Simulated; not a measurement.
## Optical spectrum of PbO (model structure), level by level

How far do the settings move the optical read-outs of PbO (model structure)? The cell was made here by substitution or stacking, whether or not such a phase is known.

Main program and level: unnamed code; DFT, PBE, plane-wave PAW, default files, scalar-relativistic, independent-particle optical response without local fields.

## (1) Starting point

The cell holds 4 atoms: 2 Pb and 2 O. Cell: a = 3.990 Å, b = 3.990 Å, c = 28.598 Å, α = 90.0°, β = 90.0°, γ = 90.0°. All Sn replaced by Pb in a single layer of SnO. Vacuum lies along c. The height across the vacuum is the one that the program set for its solve, not the one typed.

## (2) Relaxation

The structure was built or cut out here, so it is relaxed before any spectrum is computed.

This step: DFT, PBE, plane-wave PAW, default files, scalar-relativistic, relaxation.

File input.yaml:

```yaml
crystal:
  lattice:
    - [3.99017188, 0.0, 0.0]
    - [-0.00128858, 3.99017168, 0.0]
    - [0.0, 0.0, 18.32770384]
  atoms:
    - { symbol: Pb, position: [0.0, 0.0, 0.43454613] }
    - { symbol: Pb, position: [0.5, 0.5, 0.56545387] }
    - { symbol: O, position: [0.498491, 0.001509, 0.5] }
    - { symbol: O, position: [0.998491, 0.501509, 0.5] }
  periodic: [true, true, false]
kpoints:
  mp_grid: { grid: [7, 7, 1] }
scf:
  occupations: { method: fermi_dirac, width: 0.05 }
hamiltonian:
  xc: pbe
  pseudopotentials: { kind: paw }
output:
  forces: true
  stress: true
relax:
  f_tol: 0.02
  max_steps: 50
  cell: {}
```

The run is started by

```
> dft run input.yaml --threads 4 --pin off --max-ram 8192MiB --backend cpu --events-out ev --progress --plain --runs-dir out
```

Numbers of over 12 decimals in the logs are rounded to 6 here.

What it wrote:

```text
[...]
cell:  # Å, volume = 468.8630 Å³
    - [4.049035, 0.000659993, 0.0]
    - [-0.000647596, 4.049035, 0.0]
    - [0.0, 0.0, 28.598477]
  atoms:
    - { symbol: Pb, position: [-0.000748775, 0.000748775, 0.278648] }
    - { symbol: Pb, position: [0.499251, 0.500749, 0.362215] }
    - { symbol: O, position: [0.499240, 0.000760225, 0.320431] }
    - { symbol: O, position: [0.999240, 0.500760, 0.320431] }
[key lines of the parts left out:]
SCF converged after 6 iterations
Free energy (F): -24947.090668 eV
Fermi energy:    -3.238375 eV
P = ½ c Tr σ = 0.0101 N/m
```

Wall time 13 s (4 threads of Intel Xeon 6975P-C (Granite Rapids), shared host); peak memory 0.92 GiB.

With the open boundary the program solves in a cell lengthened to 28.6 Å along the normal; volumes below are of that cell.

Step by step:

```csv
step,energy less that of the first step (eV),largest force component (eV/Å),volume (Å³)
1,0.0000,0.2839,455.33
2,-0.0067,0.2764,461.92
3,-0.0127,0.0323,466.06
4,-0.0125,0.0075,467.79
5*,-0.0174,0.0075,467.79
6,-0.0171,0.0002,468.86
7*,-0.0175,0.0002,468.86
```

Relaxation steps marked * repeat the geometry before them on a plane-wave basis chosen anew for their cell, so energy and pressure can jump there.

The run keeps the 4 symmetry operations that it works with, so distortions that break them were not tested.

```csv
cell as run,before,after,change
a (Å),3.990,4.049,+1.5 %
b (Å),3.990,4.049,+1.5 %
γ (°),90.02,90.00,-0.0 %
```

The relaxed structure:

```xyz
4
Lattice="4.0490 0.0007 0.0000 -0.0006 4.0490 0.0000 0.0000 0.0000 28.5985" Properties=species:S:1:pos:R:3
Pb   -0.0030    0.0030    7.9689
Pb    2.0212    2.0279   10.3588
O     2.0214    0.0034    9.1639
O     4.0456    2.0283    9.1639
```

The relaxation ends with a largest force component of 1.9e-4 eV/Å.

## (3) Spectrum

With the density converged, the vertical transitions are summed over the zone.

This step: DFT, PBE, plane-wave PAW, default files, scalar-relativistic, independent-particle optical response without local fields.

File input.yaml:

```yaml
crystal:
  lattice:
    - [4.049035144, 0.0006599935, 0.0]
    - [-0.0006475958, 4.049035146, 0.0]
    - [0.0, 0.0, 17.39]
  atoms:
    - { symbol: Pb, position: [-0.0007487753, 0.0007487753, 0.4312860252] }
    - { symbol: Pb, position: [0.4992512247, 0.5007487753, 0.5687139748] }
    - { symbol: O, position: [0.4992397753, 0.0007602247, 0.5] }
    - { symbol: O, position: [0.9992397753, 0.5007602247, 0.5] }
kpoints:
  mp_grid: { grid: [7, 7, 1] }
scf:
  occupations: { method: fixed }
hamiltonian:
  xc: pbe
  pseudopotentials: { kind: paw }
output:
  optics:
    e_range: [0, 15]
    de: 0.05
    sigma: 0.1
    nscf_kmesh: { grid: [12, 12, 1] }
    bands: { spectra_wanted_up_to: 15 }
```

What it wrote:

```text
[...]
Crystal: 4 atoms, lattice volume = 285.104 Å³
Basis set: ecut = 420 eV, 5587 PW (Γ)
Bands: 24, of which v1, the nominal top of the filled ones, is band 20 counted from 1 (19 counted from 0)
[...]
k-points: 10 of 49
[...]
SCF 1 converged in 9 iterations: F = -24947.090651 eV  dr2 = 9.84e-12
[...]
SCF converged after 9 iterations
Free energy (F): -24947.090651 eV
[...]
Fermi energy:    -1.007063 eV
[...]
(head of the table of spectra)
# eps_inf(xx yy zz) = 2.538385 2.538385 2.229659
# eps_inf_bands = all
# eps_inf_summed_bands(xx yy zz) = 2.478910 2.478910 2.166709
# eps_inf_completed(xx yy zz) = 2.538385 2.538385 2.229659
# k_sum = mesh_cells
# eps2_relative_error = 0.0012
# eps_inf_relative_error = 0.0042
# f_sum_n_eff(xx yy zz) = 21.584615 21.584615 21.115296 of n_electrons = 40.000000
# f_sum_n_eff_momentum_only(xx yy zz) = 15.645562 15.645562 15.417640
# n_bands = 81
# n_bands_set_by = photon_energy
# valid_up_to_ev = 20.920736
# evaluated_top_ev = 41.700000
# all_electron_strengths = true
# band_completion = completed
# lanczos_steps = 8
# wanted_up_to_ev = 15.000000
# change_inside_cells = 0.0008 (estimated)
```

Run time: 14 s. Hardware: 4 threads; peak memory 1.5 GiB; 52 s of CPU time.

Read-outs, printed or worked out from the files:

- static polarisability along x: 2.129 Å
- onset (0.5 % absorbance, or the direct gap if higher): 3.428 eV
- strongest absorbance peak: 4.456 eV
- peak absorbance: 14.96 %
- least direct gap on the mesh: 2.501 eV
- bands summed: 81
- spectra valid up to: 20.92 eV
- program's estimate of the k-sum error in Im epsilon: 0.12 %
- electrons in the f-sum: 21.58

The absorbance of the free sheet, E ∥ x or y has structure finer than the step of the table below, so its rows give means over 0.5 eV, whole bins alone (the curve runs from 0 to 15 eV). Peaks (eV: height): 4.15: 14.1, 4.45: 14.9, 5.05: 8.78, 5.60: 10.7, 6.30: 12.4, 7.10: 10.5, 8.35: 7.42.

The absorbance of the free sheet, E ∥ x or y by photon energy; means over each step:

photon energy (eV), absorbance of the free sheet, E ∥ x or y (%) and a bar:
```
      2.5        0.0 
      3.0        0.0 
      3.5        3.3 #########
      4.0       11.1 ##############################
      4.5       10.7 #############################
      5.0        7.3 ####################
      5.5        8.7 ########################
      6.0        9.6 ##########################
      6.5       10.8 #############################
      7.0        9.8 ###########################
      7.5        7.9 #####################
      8.0        4.8 #############
      8.5        5.5 ###############
      9.0        3.5 #########
      9.5        5.8 ################
     10.0        5.1 ##############
     10.5        5.2 ##############
     11.0        4.8 #############
     11.5        3.5 #########
     12.0        3.8 ##########
     12.5        3.4 #########
     13.0        3.7 ##########
     13.5        3.5 #########
     14.0        4.3 ############
     14.5        4.1 ###########
```

## (4) Spin-orbit coupling

Spin-orbit coupling splits p, d and f bands, most on heavy atoms, and doubles the states to solve for.

This step: DFT, PBE, plane-wave PAW, default files, with spin-orbit coupling, independent-particle optical response without local fields.

Changes to input.yaml since step 3:

```diff
@@ -16,3 +16,6 @@
   xc: pbe
-  pseudopotentials: { kind: paw }
+  pseudopotentials: { kind: paw_fr }
+magnetization:
+  noncollinear: true
+  spin_orbit: true
 output:
```

What it wrote:

```text
[...]
Crystal: 4 atoms, lattice volume = 285.104 Å³
Basis set: ecut = 420 eV, 5587 PW (Γ)
Bands: 48, of which v1, the nominal top of the filled ones, is band 40 counted from 1 (39 counted from 0)
[...]
k-points: 10 of 49
[...]
SCF 1 converged in 12 iterations: F = -25024.037159 eV  dr2 = 8.23e-13
[...]
SCF converged after 12 iterations
Magnetization: |M| = 0.0000 μB,  M = (+0.0000, +0.0000, +0.0000) μB
[...]
Free energy (F): -25024.037159 eV
[...]
Fermi energy:    -1.103011 eV
[...]
(head of the table of spectra)
# eps_inf(xx yy zz) = 2.596999 2.596999 2.218204
# eps_inf_bands = all
# eps_inf_summed_bands(xx yy zz) = 2.536090 2.536090 2.153794
# eps_inf_completed(xx yy zz) = 2.596999 2.596999 2.218204
# k_sum = mesh_cells
# eps2_relative_error = 0.0011
# eps_inf_relative_error = 0.0042
# f_sum_n_eff(xx yy zz) = 21.296901 21.296901 20.826878 of n_electrons = 40.000000
# f_sum_n_eff_momentum_only(xx yy zz) = 15.572139 15.572139 15.351777
# n_bands = 159
# n_bands_set_by = photon_energy
# valid_up_to_ev = 20.843670
# evaluated_top_ev = 41.700000
# all_electron_strengths = true
# band_completion = completed
# lanczos_steps = 8
# wanted_up_to_ev = 15.000000
# change_inside_cells = 0.0007 (estimated)
```

The job ended after 2.4 min (4 threads; peak memory 3.2 GiB; 8.8 min of CPU time).

This step gave:

```
static polarisability along x                         : 2.210 Å
onset (0.5 % absorbance, or the direct gap if higher) : 3.355 eV
strongest absorbance peak                             : 4.316 eV
peak absorbance                                       : 16.92 %
least direct gap on the mesh                          : 2.422 eV
bands summed                                          : 159
spectra valid up to                                   : 20.84 eV
program's estimate of the k-sum error in Im epsilon   : 0.11 %
electrons in the f-sum                                : 21.30
```

The absorbance of the free sheet has structure finer than the step of the table below, so its rows give means over 0.5 eV, whole bins alone (the curve runs from 0 to 15 eV). Peaks (eV: height): base run 4.15: 14.1, 4.45: 14.9, 5.05: 8.78, 5.60: 10.7, 6.30: 12.4, 7.10: 10.5, 8.35: 7.42; spin-orbit coupling 4.30: 16.9, 6.45: 11.3, 9.45: 6.50.

The runs together. Table of absorbance of the free sheet by photon energy; means over each step:

```csv
photon energy (eV),base run (%),spin-orbit coupling (%)
2.0,0,0
2.5,9.9e-5,0.0364
3.0,0.0138,0.0789
3.5,3.26,4.33
4.0,11.1,13.7
4.5,10.7,10.3
5.0,7.26,5.59
5.5,8.70,7.98
6.0,9.63,9.96
6.5,10.8,10.3
7.0,9.85,8.55
7.5,7.91,7.10
8.0,4.79,4.93
8.5,5.54,5.28
9.0,3.46,4.40
9.5,5.82,5.77
10.0,5.08,4.57
10.5,5.21,4.75
11.0,4.82,4.49
11.5,3.50,3.68
12.0,3.76,3.77
12.5,3.40,3.22
13.0,3.66,3.43
13.5,3.50,3.51
14.0,4.26,3.83
14.5,4.08,4.12
```

The static polarisability goes from 2.13 to 2.21 Å, the least direct gap goes from 2.50 to 2.42 eV, the onset goes from 3.43 to 3.36 eV and the strongest peak goes from 4.46 to 4.32 eV, at 10 times the base run's time.

## (5) Open boundary along the normal

Images of the sheet along the normal can still act on each other, so their distance or their coupling is changed.

This step: DFT, PBE, plane-wave PAW, default files, scalar-relativistic, independent-particle optical response without local fields.

Changes to input.yaml since step 4:

```diff
@@ -10,2 +10,3 @@
     - { symbol: O, position: [0.9992397753, 0.5007602247, 0.5] }
+  periodic: [true, true, false]
 kpoints:
@@ -16,6 +17,3 @@
   xc: pbe
-  pseudopotentials: { kind: paw_fr }
-magnetization:
-  noncollinear: true
-  spin_orbit: true
+  pseudopotentials: { kind: paw }
 output:
```

What it wrote:

```text
[...]
Crystal: 4 atoms, lattice volume = 468.556 Å³
Basis set: ecut = 420 eV, 9199 PW (Γ)
Bands: 24, of which v1, the nominal top of the filled ones, is band 20 counted from 1 (19 counted from 0)
[...]
k-points: 10 of 49
[...]
SCF 1 converged in 10 iterations: F = -24947.090794 eV  dr2 = 1.87e-12
[...]
SCF converged after 10 iterations
Free energy (F): -24947.090794 eV
[...]
Fermi energy:    -4.518473 eV
[...]
(head of the table of spectra)
# eps_inf(xx yy zz) = 1.936199 1.936199 1.748195
# eps_inf_bands = all
# eps_inf_summed_bands(xx yy zz) = 1.900674 1.900674 1.710598
# eps_inf_completed(xx yy zz) = 1.936199 1.936199 1.748195
# k_sum = mesh_cells
# eps2_relative_error = 0.0014
# eps_inf_relative_error = 0.0045
# f_sum_n_eff(xx yy zz) = 21.909024 21.909024 21.445104 of n_electrons = 40.000000
# f_sum_n_eff_momentum_only(xx yy zz) = 15.807016 15.807016 15.584396
# n_bands = 106
# n_bands_set_by = photon_energy
# valid_up_to_ev = 21.648711
# evaluated_top_ev = 42.050000
# all_electron_strengths = true
# band_completion = completed
# lanczos_steps = 7
# wanted_up_to_ev = 15.000000
# change_inside_cells = 0.0005 (estimated)
```

Wall time 28 s (4 threads); peak memory 2.2 GiB.

This step gave:

* static polarisability along x: 2.129 Å
* onset (0.5 % absorbance, or the direct gap if higher): 3.429 eV
* strongest absorbance peak: 4.456 eV
* peak absorbance: 14.97 %
* least direct gap on the mesh: 2.501 eV
* bands summed: 106
* spectra valid up to: 21.65 eV
* program's estimate of the k-sum error in Im epsilon: 0.14 %
* electrons in the f-sum: 21.91

The absorbance of the free sheet has structure finer than the step of the table below, so its rows give means over 0.5 eV, whole bins alone (the curve runs from 0 to 15 eV). Peaks (eV: height): base run 4.15: 14.1, 4.45: 14.9, 5.05: 8.78, 5.60: 10.7, 6.30: 12.4, 7.10: 10.5, 8.35: 7.42; open boundary along the normal 4.15: 14.1, 4.45: 15.0, 5.05: 8.78, 5.60: 11.2, 6.30: 12.1, 7.10: 10.6, 9.60: 7.42.

The runs together. Table of absorbance of the free sheet by photon energy; means over each step:

```csv
photon energy (eV),base run (%),open boundary along the normal (%)
2.5,9.9e-5,1.0e-4
3.0,0.0138,0.0140
3.5,3.26,3.25
4.0,11.1,11.1
4.5,10.7,10.7
5.0,7.26,7.24
5.5,8.70,8.71
6.0,9.63,9.64
6.5,10.8,10.7
7.0,9.85,10.1
7.5,7.91,7.72
8.0,4.79,5.42
8.5,5.54,4.28
9.0,3.46,4.07
9.5,5.82,6.01
10.0,5.08,5.30
10.5,5.21,5.17
11.0,4.82,4.35
11.5,3.50,3.47
12.0,3.76,3.83
12.5,3.40,3.52
13.0,3.66,3.63
13.5,3.50,3.88
14.0,4.26,4.14
14.5,4.08,3.88
```

The static polarisability stays at 2.13 Å, the least direct gap stays at 2.50 eV, the onset stays at 3.43 eV and the strongest peak stays at 4.46 eV, at 2.0 times the base run's time.

## (6) A changed input

In this try the input is made faulty on purpose, to show what that does.

Changes to input.yaml since step 5:

```diff
@@ -10,3 +10,2 @@
     - { symbol: O, position: [0.9992397753, 0.5007602247, 0.5] }
-  periodic: [true, true, false]
 kpoints:
@@ -15,2 +14,4 @@
   occupations: { method: fixed }
+  n_extra_bands: 1
+  max_iter: 60
 hamiltonian:
@@ -24,2 +25,2 @@
     nscf_kmesh: { grid: [12, 12, 1] }
-    bands: { spectra_wanted_up_to: 15 }
+    bands: scf
```

What it wrote:

```text
Warning: the atoms were moved onto the symmetric positions of the space group found under crystal.symmetry.tolerance 1.0e-5 (fractional; no operation is sought that the atoms, as they stand in a round, miss by more than twice it, and no atom is moved by as much as it), and the run uses the moved positions. Before a round's move an operation carried an atom to 6.56e-5 Å from where it should land, the largest such dist [...]
[...]
Crystal: 4 atoms, lattice volume = 285.104 Å³
Basis set: ecut = 420 eV, 5587 PW (Γ)
Bands: 21, of which v1, the nominal top of the filled ones, is band 20 counted from 1 (19 counted from 0)
Symmetry: 16 space group operations
[...]
k-points: 10 of 49
[...]
SCF iter   1: F=—  HF=-24947.086617 eV  |F-HF|=—  |Δ(HF+E_count)|=         —  Δρ=1.10e-3  dr2=6.04e-3  ethr=1.77e-3  ⟨swp⟩=5.3  Hψ=978  notcnv=0
[...]
SCF iter   9: F=-24947.090651 eV  HF=-24947.090651 eV  |F-HF|=1.82e-11  |Δ(HF+E_count)|=  5.46e-11  Δρ=9.36e-9  dr2=2.58e-13  ethr=1.00e-12  ⟨swp⟩=3.8  Hψ=665  notcnv=0
SCF 1 converged in 9 iterations: F = -24947.090651 eV  dr2 = 2.58e-13
[...]
NSCF: frozen V_eff on 28 k-points
[...]
SCF converged after 9 iterations
Free energy (F): -24947.090651 eV
[...]
Internal energy: -24947.090651 eV  (E = F + TS)
E sigma→0 (E₀):  -24947.090651 eV
Fermi energy:    -1.007064 eV
[...]
--- Band table (eV; the first three rows and the last of 10) ---
  k-point 0: bands = [... 16 lower, -2.0912, -2.0558, -2.0558, -1.0071, 1.4943]
  k-point 1: bands = [... 16 lower, -2.4000, -2.1861, -2.0050, -1.0244, 1.8475]
  k-point 2: bands = [... 16 lower, -2.7357, -2.5436, -2.1245, -1.1334, 2.5436]
  k-point 9: bands = [... 16 lower, -2.3236, -2.0950, -1.6712, -1.4635, 2.1150]
```

Wall time 6.8 s (4 threads); peak memory 0.9 GiB.

The run finished. A setting was moved off its sound value on purpose, so it serves as a test and not as the result.

The fault put into the input: too few empty bands for the window (output.optics.bands = "scf" and scf.n_extra_bands = 1).

The base run's input doesn't have this fault.

The static polarisability goes from 2.13 to 0.570 Å and the least direct gap stays at 2.50 eV, in 50 % of the base run's time.

The runs together. Table of absorbance of the free sheet by photon energy; read off at these points:

```csv
photon energy (eV),sound run (%),this run (%)
2.50,0,-
3.00,0.00978,-
3.50,2.08,-
4.00,12.4,-
4.15,14.1,-
4.50,14.0,-
5.00,8.21,-
5.50,9.35,-
5.60,10.7,-
6.00,9.52,-
6.30,12.4,-
6.50,11.2,-
7.00,10.1,-
7.10,10.5,-
7.50,7.99,-
8.00,4.45,-
8.50,5.39,-
9.00,3.31,-
9.50,6.39,-
10.00,4.60,-
10.50,4.95,-
11.00,4.67,-
11.50,3.28,-
12.00,4.03,-
12.50,3.39,-
13.00,3.68,-
13.50,3.13,-
14.00,4.47,-
14.50,4.01,-
15.00,5.05,-
```

(Part 1 of 2 ends here.)

[Logs are printed without paths, hosts, clocks, repeated set-up lines and the standing remarks that a program may print on its own settings, such as how far it seeks lower states.]

[Hosts, paths, dates, database ids (printed as entryN), source tags and the programs' standing remarks are cut or masked in the printed files.]
